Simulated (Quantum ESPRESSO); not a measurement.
# Calculated records

```json
{"subject": "TlBi2 (P6/mmm): zone-centre phonons", "lattice_ang": [[5.6089, 0.0, 0.0], [-2.8045, 4.8575, 0.0], [0.0, 0.0, 3.2696]], "atoms": [["Tl", 0.0, 0.0, 0.0], ["Bi", 0.6667, 0.3333, 0.5], ["Bi", 0.3333, 0.6667, 0.5]], "method": "DFT LDA, scalar-relativistic, plane waves, PseudoDojo norm-conserving pseudopotentials", "program": "Quantum ESPRESSO 7.5", "settings_of_one_run": "cutoff 70 Ry, 9×9×12 k-mesh, Marzari-Vanderbilt occupations, smearing width 0.02 Ry, response threshold 1.00e-18, q point (0, 0, 0)", "notes": "These are harmonic frequencies at zero temperature: anharmonic shifts and linewidths and thermal expansion are left out. Spin-orbit coupling is left out, which can matter for the heavy elements here. In a metal the frequencies hang on the k mesh and the smearing, most of all near Kohn anomalies. The runs are without spin polarisation, although the cell has an odd electron count or an open d or f shell, so a magnetic state was not tested. The structure comes from a database and need not be the phase that is stable at ambient conditions.", "results": {"space_group_after_relaxation": "P6/mmm", "volume_per_atom": "29.7 Å³", "highest_optical_zone_centre_mode_no_lo_to_term": "83.8 cm⁻¹", "lowest_optical_zone_centre_mode": "28.0 cm⁻¹", "imaginary_optical_modes_at_the_zone_centre_no_q_mesh_in_this_session": "none"}}
```

Measured cost of this study's runs, whether or not they are used above (LDA, TlBi2, 3 atoms), on shared hosts:

| program | run | k-mesh | cutoff | hardware | runs | wall time |
| --- | --- | --- | --- | --- | --- | --- |
| Quantum ESPRESSO's pw.x | SCF | 6×6×6 | 70 Ry | 8 MPI ranks of AMD EPYC 9R45 (Zen 5) | 1 | 4.2 s |
| Quantum ESPRESSO's pw.x | cell relaxation | 9×9×12 | 84 Ry | 8 MPI ranks of AMD EPYC 9R45 (Zen 5) | 1 | 2.5 min |
| Quantum ESPRESSO's pw.x | SCF | 9×9×12 | 70 Ry | 8 MPI ranks of AMD EPYC 9R45 (Zen 5) | 1 | 12 s |
| Quantum ESPRESSO's ph.x | phonons by linear response | 9×9×12 | 70 Ry | 8 MPI ranks of AMD EPYC 9R45 (Zen 5) | 1 | 4.6 min |
| Quantum ESPRESSO's dynmat.x | zone-centre modes, IR and Raman | 9×9×12 | 70 Ry | 1 thread of AMD EPYC 9R45 (Zen 5) | 2 | 0.57 s each |
| Quantum ESPRESSO's dynmat.x | zone-centre modes, IR and Raman (altered settings) | 9×9×12 | 70 Ry | 1 thread of AMD EPYC 9R45 (Zen 5) | 1 | 0.57 s |

Each time is that of one step. Some steps read the files of earlier runs, which need not all be listed here.

[Host names and launcher messages were left out of these logs when they were recorded.]

[Logs are printed without paths, hosts, clocks, repeated set-up lines and the standing remarks that a program may print on its own settings, such as how far it seeks lower states.]

[Hosts, paths, dates, database ids (printed as entryN), source tags and the programs' standing remarks are cut or masked in the printed files.]
